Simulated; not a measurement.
# O_i (6-fold void) in In6TeO12 (R-3), charge 0

How does the lattice of In6TeO12 (R-3) respond to O_i (6-fold void) at charge 0, and which states lie at the filling edge? The model is a cell of 57 host atoms with 1 O put in.

Calculated with an electronic-structure code; plane-wave PAW DFT, LDA and r2SCAN; relaxation and single points of a defect supercell.

This is a report of a sequence of runs, with most program output left out.

### Step 1. Starting point

The cell holds 58 atoms: 18 In, 3 Te and 37 O. Its edges and angles: a = 9.389 Å, b = 9.389 Å, c = 8.938 Å, α = 90.0°, β = 90.0°, γ = 120.0°. It derives from In6TeO12 (space group R-3). Nearest the centre at fractional (0.000, 1.000, 0.500): O58 at 0.00 Å, O39 at 2.18 Å, O49 at 2.18 Å, O40 at 2.18 Å, O36 at 2.18 Å, O55 at 2.18 Å, O33 at 2.18 Å, In13 at 2.56 Å.

The host's dielectric constants go in as inputs: (4.84, 4.84, 4.75) for the electrons alone, (15.58, 15.58, 14.15) with the ions, computed on the host (DFPT, LDA).

The cell's shortest repeat is 8.9 Å.

### Step 2. Relaxation, LDA

Random displacements of about 0.05 Å break the site symmetry at the start, so that the relaxation can reach a distorted minimum if there is one. Forces are taken at the zone centre alone.

A first try with fixed occupations did not converge (80 cycles in all, 21 s). This run has a Fermi–Dirac width of 0.01 eV.

The input, q0.relax_smeared/input.yaml:

```yaml
crystal:
  lattice:
    - [9.38912535, 0.0, 0.0]
    - [-4.69456267, 8.13122107, 0.0]
    - [0.0, 0.0, 8.93815387]
  atoms:
    - { symbol: In, position: [0.08186484, 0.45211137, 0.31128852] }
    - { symbol: In, position: [0.41519817, 0.11877803, 0.97795518] }
    - { symbol: In, position: [0.7485315, 0.7854447, 0.64462185] }
    - { symbol: In, position: [0.2514685, 0.2145553, 0.35537815] }
    - { symbol: In, position: [0.58480183, 0.88122197, 0.02204482] }
    - { symbol: In, position: [0.91813516, 0.54788863, 0.68871148] }
    - { symbol: In, position: [0.29642014, 0.41519817, 0.02204482] }
    - { symbol: In, position: [0.62975347, 0.08186484, 0.68871148] }
    - { symbol: In, position: [0.9630868, 0.7485315, 0.35537815] }
    - { symbol: In, position: [0.0369132, 0.2514685, 0.64462185] }
    - { symbol: In, position: [0.37024653, 0.91813516, 0.31128852] }
    - { symbol: In, position: [0.70357986, 0.58480183, 0.97795518] }
    - { symbol: In, position: [0.2145553, 0.9630868, 0.64462185] }
    - { symbol: In, position: [0.54788863, 0.62975347, 0.31128852] }
    - { symbol: In, position: [0.88122197, 0.29642014, 0.97795518] }
    - { symbol: In, position: [0.11877803, 0.70357986, 0.02204482] }
    - { symbol: In, position: [0.45211137, 0.37024653, 0.68871148] }
    - { symbol: In, position: [0.7854447, 0.0369132, 0.35537815] }
    - { symbol: Te, position: [0.0, 0.0, 0.0] }
    - { symbol: Te, position: [0.33333333, 0.66666667, 0.66666667] }
    - { symbol: Te, position: [0.66666667, 0.33333333, 0.33333333] }
    - { symbol: O, position: [0.30300262, 0.47972085, 0.78256286] }
    - { symbol: O, position: [0.63633595, 0.14638752, 0.44922953] }
    - { symbol: O, position: [0.96966929, 0.81305419, 0.1158962] }
    - { symbol: O, position: [0.14638752, 0.51005157, 0.55077047] }
    - { symbol: O, position: [0.47972085, 0.17671823, 0.21743714] }
    - { symbol: O, position: [0.81305419, 0.8433849, 0.8841038] }
    - { symbol: O, position: [0.17671823, 0.69699738, 0.78256286] }
    - { symbol: O, position: [0.51005157, 0.36366405, 0.44922953] }
    - { symbol: O, position: [0.8433849, 0.03033071, 0.1158962] }
    - { symbol: O, position: [0.31028737, 0.44558428, 0.27001984] }
    - { symbol: O, position: [0.6436207, 0.11225095, 0.93668651] }
    - { symbol: O, position: [0.97695404, 0.77891761, 0.60335318] }
    - { symbol: O, position: [0.11225095, 0.46863024, 0.06331349] }
    - { symbol: O, position: [0.44558428, 0.13529691, 0.72998016] }
    - { symbol: O, position: [0.77891761, 0.80196357, 0.39664682] }
    - { symbol: O, position: [0.13529691, 0.68971263, 0.27001984] }
    - { symbol: O, position: [0.46863024, 0.3563793, 0.93668651] }
    - { symbol: O, position: [0.80196357, 0.02304596, 0.60335318] }
    - { symbol: O, position: [0.22108239, 0.19803643, 0.60335318] }
    - { symbol: O, position: [0.55441572, 0.86470309, 0.27001984] }
    - { symbol: O, position: [0.88774905, 0.53136976, 0.93668651] }
    - { symbol: O, position: [0.18694581, 0.1566151, 0.1158962] }
    - { symbol: O, position: [0.52027915, 0.82328177, 0.78256286] }
    - { symbol: O, position: [0.85361248, 0.48994843, 0.44922953] }
    - { symbol: O, position: [0.1566151, 0.96966929, 0.8841038] }
    - { symbol: O, position: [0.48994843, 0.63633595, 0.55077047] }
    - { symbol: O, position: [0.82328177, 0.30300262, 0.21743714] }
    - { symbol: O, position: [0.19803643, 0.97695404, 0.39664682] }
    - { symbol: O, position: [0.53136976, 0.6436207, 0.06331349] }
    - { symbol: O, position: [0.86470309, 0.31028737, 0.72998016] }
    - { symbol: O, position: [0.03033071, 0.18694581, 0.8841038] }
    - { symbol: O, position: [0.36366405, 0.85361248, 0.55077047] }
    - { symbol: O, position: [0.69699738, 0.52027915, 0.21743714] }
    - { symbol: O, position: [0.02304596, 0.22108239, 0.39664682] }
    - { symbol: O, position: [0.3563793, 0.88774905, 0.06331349] }
    - { symbol: O, position: [0.68971263, 0.55441572, 0.72998016] }
    - { symbol: O, position: [0.0, 1.0, 0.5] }
  host:
    repeats: [1, 1, 1]
    atoms:
      - { symbol: In, position: [0.08186484, 0.45211137, 0.31128852] }
      - { symbol: In, position: [0.41519817, 0.11877803, 0.97795518] }
      # ... 55 more atoms of the perfect host
basis:
  ecutwfc: 420
  xc_grid: 2
hamiltonian:
  xc: lda
kpoints:
  mp_grid: { grid: [1, 1, 1] }
scf:
  occupations: { method: fermi_dirac, width: 0.01 }
  max_iter: 80
output:
  forces: true
  charged_corrections:
    epsilon: [4.84, 4.84, 4.75]
    static_epsilon: [15.58, 15.58, 14.15]
    defect_position: [0.0, 1.0, 0.5]
relax:
  f_tol: 0.02
  max_steps: 80
  random_displacement: { amplitude: 0.05, seed: 9544 }
checkpoint:
  write: "../q0.relax_smeared.run"
  compress: false
  write_wavefunctions: true
  write_every: 100000
```

Run with:

```sh
$ dft run input.yaml --threads 4 --pin off --max-ram 6594MiB --backend cpu --events-out ev --progress --plain --runs-dir out
```

Run time: 75 s. Hardware: 4 threads of Arm Neoverse V2, shared host; peak memory 0.96 GiB; 4.6 min of CPU time.

Step by step:

```
step  energy less that of the first step (eV)  largest force component (eV/Å)
   1                                   0.0000                          2.5896
   2                                  -1.3169                          0.5876
   3                                  -1.6658                          0.4810
   4                                  -1.8465                          0.6613
   5                                  -2.0304                          0.7633
   6                                  -2.2653                          1.5680
   7                                  -2.5009                          1.3265
   8                                  -3.0058                          1.9170
   9                                  -3.4402                          1.4204
  10                                  -3.7716                          0.9018
  11                                  -4.0070                          0.4446
  12                                  -4.0850                          0.1624
  13                                  -4.0968                          0.0837
  14                                  -4.1018                          0.0234
  15                                  -4.1025                          0.0078
```

The atoms that moved most (Å, from the sites as typed, ahead of the random displacement, the mean shift of all atoms taken out):

| atom | dx | dy | dz | length |
| --- | --- | --- | --- | --- |
| O58 | 1.076 | -0.191 | -1.234 | 1.649 |
| O49 | 0.397 | 0.177 | 0.316 | 0.538 |
| In9 | -0.161 | -0.208 | -0.051 | 0.268 |
| In13 | 0.000 | -0.079 | 0.178 | 0.195 |
| O53 | 0.184 | 0.022 | 0.023 | 0.187 |
| In4 | -0.116 | 0.132 | 0.057 | 0.185 |
| O47 | -0.020 | -0.153 | 0.054 | 0.164 |
| O55 | -0.107 | 0.096 | 0.059 | 0.156 |

The largest force component ends at 0.0078 eV/Å, within the tolerance of 0.02 eV/Å. The energy fell by 4.10 eV, counted from the randomly displaced start.

Neighbours of O58 at the end:

```
atom  distance (Å)
 O49         1.444
 In4         2.074
 In9         2.103
 O43         2.672
 O33         2.706
 O24         2.712
 O36         2.772
 O40         2.842
 O37         2.869
```

Among the atoms that came to bonding distance: O49–O58 1.44 Å (from 2.18).

### Step 3. Single point on the relaxed structure

This run also reports how far each state near the gap is spread.

The input, q0.point/input.yaml:

```yaml
crystal:
  checkpoint: "../q0.relax_smeared.run"
  host: checkpoint
basis:
  ecutwfc: 420
  xc_grid: 2
hamiltonian:
  xc: lda
kpoints:
  mp_grid: { grid: [1, 1, 1] }
scf:
  occupations: { method: fermi_dirac, width: 0.01 }
  max_iter: 80
output:
  forces: true
  eigenvalues: true
  charged_corrections:
    epsilon: [4.84, 4.84, 4.75]
    static_epsilon: [15.58, 15.58, 14.15]
    defect_position: [0.0, 1.0, 0.5]
  eigenstates: { localisation: true }
  populations: true
  band_densities: [{ bands: [v1, v1] }, { bands: [c1, c1] }]
  write_density: true
  write_potential: true
  volumetric_format: npy
checkpoint:
  write: "../q0.point.run"
  compress: false
  write_wavefunctions: false
  write_every: 100000
```

Wall time 8.2 s (4 threads); peak memory 0.9 GiB.

From eigenstates.tsv, first k-point; energies on the run's zero. The participation number counts the atoms that a state is spread over, of 58; bands count from 0.

```
spin  band  energy (eV)  occupation  participation  largest share on  share
both   246        9.207        2.00           23.9               O40   0.08
both   247        9.226        2.00           23.7               O51   0.09
both   248        9.266        2.00           17.5               O57   0.12
both   249        9.395        2.00           22.9               O38   0.08
both   250        9.640        2.00            5.7               O58   0.29
both   251        9.882        2.00            3.7               O58   0.47
both   252       10.832        0.00           56.3              Te19   0.03
both   253       13.304        0.00           17.1              Te19   0.14
both   254       13.459        0.00           16.9              Te20   0.15
both   255       14.102        0.00           32.2              Te19   0.07
both   256       14.226        0.00           20.4               O58   0.14
```

Under LDA at the zone centre alone, the highest filled state is spread over 4 of 58 atoms, and the lowest empty one, 0.95 eV above it, is spread over 56 of 58 atoms.

Valence electrons by atom (Löwdin), nearest atoms first, with the excess over far atoms of the same element, which can also hold differences between inequivalent host sites (the log counts sites from 0):

| atom | distance from the centre (Å) | electrons | excess |
| --- | --- | --- | --- |
| O58 | 1.64 | 6.382 | -0.357 |
| O40 | 2.18 | 6.707 | -0.032 |
| O33 | 2.19 | 6.712 | -0.027 |
| O39 | 2.21 | 6.710 | -0.029 |
| O36 | 2.26 | 6.712 | -0.027 |
| O55 | 2.28 | 6.713 | -0.026 |
| O49 | 2.43 | 6.351 | -0.388 |
| In18 | 2.52 | 11.850 | -0.016 |

Smooth density of the highest filled band in the ac plane at fractional y = 1.000, through the centre, with atoms of In and Te and O within 0.45 Å of it.

Ten steps, logarithmic in the rise over the least value, from '_' (0.0 Å⁻³) to '@' (1.6 Å⁻³), each cell a mean:
```
____________________________________________________
________..__________________________________________
____________________________________________________
____________________________________________________
____________________________________________________
____________________________________________________
____________________________________________________
____________....____________________________________
____________..______________________________________
____________..______________________________________
__________::--::..__________________________________
__....____==**==::__________________________________
..--==--..++%%**..__________________________________
::==****::--####==..________________________________
::++####--..####++::________________________________
__..##@@%%::--==--..________________________________
__--##%%##--__....__________________________________
__::==++==::________________________________________
____..::..__________________________________________
____________________________________________________
____________________________________________________
____________________________________________________
____________________________________________________
____________________________________________________
```
Columns run along a (9.4 Å), rows up along c (8.9 Å). Atoms in or near the plane, at fractional coordinates: In at (0.21, 0.66), In at (0.79, 0.36), Te at (0.00, 0.01), O at (0.84, 0.12), O at (0.80, 0.61), O at (0.15, 0.89), O at (0.25, 0.43), O at (0.10, 0.36).

Smooth density of the lowest empty band in the ac plane at fractional y = 1.000, through the centre, with atoms of In and Te and O within 0.45 Å of it.

Values in units of 1e-2 Å⁻³, 13 rows by 16 columns, each cell a mean:
```
 0.8  0.6  1.6  0.4  0.2  0.5  0.5  0.3  0.1  0.0  0.1  0.3  0.2  0.1  0.7  1.0
 0.7  0.3  3.2  0.5  0.2  0.4  0.4  0.2  0.1  0.1  0.1  0.2  0.1  0.0  0.1  0.5
 0.2  0.1  0.1  0.3  0.4  0.2  0.1  0.2  0.4  0.4  0.4  0.3  0.1  0.1  0.1  0.1
 0.3  0.4  0.6  0.5  0.6  0.3  0.1  0.3  0.6  0.4  0.5  0.2  0.1  0.0  0.2  0.2
 0.3  0.5  0.6  0.1  0.5  0.4  0.2  0.3  0.6  0.6  0.5  0.3  2.3  0.5  0.1  0.3
 0.2  0.3  0.4  0.4  0.3  0.2  0.1  0.2  0.4  0.5  0.3  0.3  2.2  0.5  0.1  0.2
 0.1  0.1  0.1  0.1  1.2  0.3  0.1  0.2  0.2  0.3  0.3  0.3  0.2  0.2  0.2  0.1
 0.2  1.5  0.1  0.1  3.4  0.7  0.2  0.3  0.3  0.2  0.4  0.6  0.1  0.5  0.4  0.1
 0.3  2.8  0.2  0.1  0.1  0.2  0.3  0.4  0.3  0.1  0.3  0.5  0.0  0.5  0.4  0.1
 0.0  0.1  0.0  0.1  0.3  0.4  0.4  0.4  0.3  0.1  0.1  0.5  0.6  0.4  0.2  0.1
 0.2  0.1  0.1  0.2  0.3  0.3  0.2  0.2  0.2  0.1  0.2  0.3  0.1  0.5  0.2  0.1
 1.4  0.7  0.2  0.2  0.3  0.2  0.0  0.1  0.2  0.4  0.5  0.3  0.2  3.3  0.8  0.9
-0.3  1.3  0.2  0.1  0.3  0.3  0.1  0.1  0.2  0.3  0.4  0.3  0.1  0.2  0.6  0.2
```
Columns run along a (9.4 Å), rows up along c (8.9 Å). Atoms in or near the plane, at fractional coordinates: In at (0.21, 0.66), In at (0.79, 0.36), Te at (0.00, 0.01), O at (0.84, 0.12), O at (0.80, 0.61), O at (0.15, 0.89), O at (0.25, 0.43), O at (0.10, 0.36).

Valence density in the ac plane at fractional y = 1.000, through the centre, with atoms of In and Te and O within 0.45 Å of it. It is the smooth field of the valence electrons, not physical close to the nuclei.

Values in e/Å³, 13 rows by 16 columns, each cell a mean:
```
 5  1  2  2  0  0  0  0  0  1  0  0  0  0  0  4
 0  1  4  3  0  0  0  0  0  0  0  0  0  0  0  0
 0  0  1  1  0  0  0  0  0  0  0  0  0  0  0  0
 0  0  1  3  2  0  0  0  1  2  1  0  0  0  0  0
 0  0  1  4  3  1  0  0  1  2  1  1  4  2  0  0
 0  0  0  1  1  0  0  0  0  0  0  1  4  2  0  0
 0  0  0  2  3  0  0  0  0  0  0  0  1  0  0  0
 0  3  2  3  5  1  0  0  0  0  0  2  4  1  0  0
 0  4  3  1  1  0  1  1  0  0  0  2  6  2  0  0
 0  0  0  0  0  0  1  1  0  0  0  0  1  0  0  0
 0  0  0  0  0  0  0  0  0  0  0  0  1  2  1  0
 1  0  0  0  0  0  0  0  0  0  0  0  2  4  1  1
10  1  0  0  0  0  1  0  0  0  0  0  0  1  1  8
```
Columns run along a (9.4 Å), rows up along c (8.9 Å). Atoms in or near the plane, at fractional coordinates: In at (0.21, 0.66), In at (0.79, 0.36), Te at (0.00, 0.01), O at (0.84, 0.12), O at (0.80, 0.61), O at (0.15, 0.89), O at (0.25, 0.43), O at (0.10, 0.36).

### Step 4. Levels and charges at this geometry, r2SCAN

r2SCAN on the same structure is run to see how far the result rests on the functional, though not on the errors that semilocal functionals share. This run also reports how far each state near the gap is spread.

q0.r2scan/input.yaml, as its differences from q0.point/input.yaml of step 3:

```diff
@@ -4,6 +4,6 @@
 basis:
-  ecutwfc: 420
+  ecutwfc: 500
   xc_grid: 2
 hamiltonian:
-  xc: lda
+  xc: r2scan
 kpoints:
@@ -26,4 +26,5 @@
   volumetric_format: npy
+  elf: true
 checkpoint:
-  write: "../q0.point.run"
+  write: "../q0.r2scan.run"
   compress: false
```

It took 14 s on 4 threads; peak memory 1.3 GiB.

Under r2SCAN at the zone centre alone the largest force component on this structure is 0.47 eV/Å, so it isn't at rest in these settings.

Under r2SCAN at the zone centre alone, the highest filled state is spread over 4 of 58 atoms, and the lowest empty one, 1.65 eV above it, is spread over 56 of 58 atoms.

Smooth density of the highest filled band in the ac plane at fractional y = 1.000, through the centre, with atoms of In and Te and O within 0.45 Å of it.

Values in units of 1e-1 Å⁻³, 13 rows by 16 columns, each cell a mean:
```
0.0 0.0 0.1 0.0 0.0 0.0 0.0 0.0 0.0 0.0 0.0 0.0 0.0 0.0 0.0 0.0
0.0 0.0 0.0 0.0 0.0 0.0 0.0 0.0 0.0 0.0 0.0 0.0 0.0 0.0 0.0 0.0
0.0 0.0 0.0 0.0 0.0 0.0 0.0 0.0 0.0 0.0 0.0 0.0 0.0 0.0 0.0 0.0
0.0 0.0 0.0 0.0 0.0 0.0 0.0 0.0 0.0 0.0 0.0 0.0 0.0 0.0 0.0 0.0
0.0 0.0 0.0 0.1 0.1 0.0 0.0 0.0 0.0 0.0 0.0 0.0 0.0 0.0 0.0 0.0
0.0 0.0 0.0 0.2 0.3 0.1 0.0 0.0 0.0 0.0 0.0 0.0 0.0 0.0 0.0 0.0
0.2 0.5 0.1 2.7 3.0 0.1 0.0 0.0 0.0 0.0 0.0 0.0 0.0 0.0 0.0 0.0
0.6 4.2 1.4 1.4 5.3 0.8 0.1 0.0 0.0 0.0 0.0 0.0 0.0 0.0 0.0 0.0
0.1 4.6 9.0 0.5 1.0 0.4 0.1 0.0 0.0 0.0 0.0 0.0 0.0 0.0 0.0 0.0
0.1 1.1 1.5 0.2 0.0 0.0 0.0 0.0 0.0 0.0 0.0 0.0 0.0 0.0 0.0 0.0
0.0 0.0 0.1 0.0 0.0 0.0 0.0 0.0 0.0 0.0 0.0 0.0 0.0 0.0 0.0 0.0
0.0 0.0 0.0 0.0 0.0 0.0 0.0 0.0 0.0 0.0 0.0 0.0 0.0 0.0 0.0 0.0
0.0 0.0 0.0 0.0 0.0 0.0 0.0 0.0 0.0 0.0 0.0 0.0 0.0 0.0 0.0 0.0
```
Columns run along a (9.4 Å), rows up along c (8.9 Å). Atoms in or near the plane, at fractional coordinates: In at (0.21, 0.66), In at (0.79, 0.36), Te at (0.00, 0.01), O at (0.84, 0.12), O at (0.80, 0.61), O at (0.15, 0.89), O at (0.25, 0.43), O at (0.10, 0.36).

From the caveats of place-levels on the LDA run of this state at the zone centre alone, each cut to its opening words:

- charge 0: its only k-point is the zone centre, where a defect's energies can be off by tenths of an eV or more
- charge 0: its alignment with the host at atomic sites is doubtful: the mean over the far sites moves by -0.0793 eV from their farther parts to their nearer, more than [...]
- charge 0: the far atoms show a dipole or second moment of the defect's charge, for which the correction takes or leaves out 0.067 eV: further moments aren't read, and [...]
- charge 0: its displacements don't fall off away from the defect: farther atoms stand 0.03 Å off the host's places

### Step 5. Results

- charge: 0
- total moment: none, the run has no spin polarisation
- energy gained in the first finished relaxation of this state as set up: 4.10 eV, from the start as set up
- largest displacement from the places given at the start (LDA): 1.65 Å
- neighbours of O58 (LDA): O 1.44, In 2.07, In 2.10, O 2.67, O 2.71, O 2.71 Å
- highest filled state at the first k-point (LDA, zone centre alone): spread over 4 of 58 atoms
- lowest empty state at the first k-point (LDA, zone centre alone): 0.95 eV above it, spread over 56 of 58 atoms
- highest filled state at the first k-point (r2SCAN, zone centre alone): spread over 4 of 58 atoms
- lowest empty state at the first k-point (r2SCAN, zone centre alone): 1.65 eV above it, spread over 56 of 58 atoms

What this shows: At charge 0 the cell relaxes by 4.10 eV from its start (a figure that depends in part on that start) in its first finished relaxation; after the last one (LDA) atoms stand up to 1.65 Å from the places given at the start; at the first k-point (LDA, zone centre alone) the highest filled state is spread over 4 of 58 atoms and the lowest empty one lies 0.95 eV above it. place-levels (LDA) holds charge 0 at 0 μB (lowest) and 2 μB (1.43 eV over the lowest), and puts (+1/0) at 0.32 eV and (0/−1) at 2.03 eV (no change of the lowest state) above the valence top, with a gap of 1.33 eV. The energy fell by 4.102 eV from the randomly displaced start; against the sites as typed, O58 ends farthest off, by 1.65 Å, once the mean shift is taken out. O58 ends 1.64 Å from where it was put, so the defect's name tells the start alone. Fixed occupations did not converge here, and a width of 0.01 eV did. Limits (LDA results): sampling at the zone centre alone can move energies of charged and open-shell states by tenths of an eV or more in cells of this size; the images are only 8.9 Å apart; LDA makes the gap too small and tends to spread out bound carriers; spin–orbit coupling, which can matter with heavy atoms, is left out.

[Logs are printed without paths, hosts, clocks, repeated set-up lines and the standing remarks that a program may print on its own settings, such as how far it seeks lower states.]

[Hosts, paths, dates, database ids (printed as entryN), source tags and the programs' standing remarks are cut or masked in the printed files.]

[A defect's name tells the site on which it was built; relaxed atoms can leave that site.]

[For some hosts the program warned that the k-mesh of the response run may be too coarse for force constants and the static dielectric constant; such warnings are not shown here.]
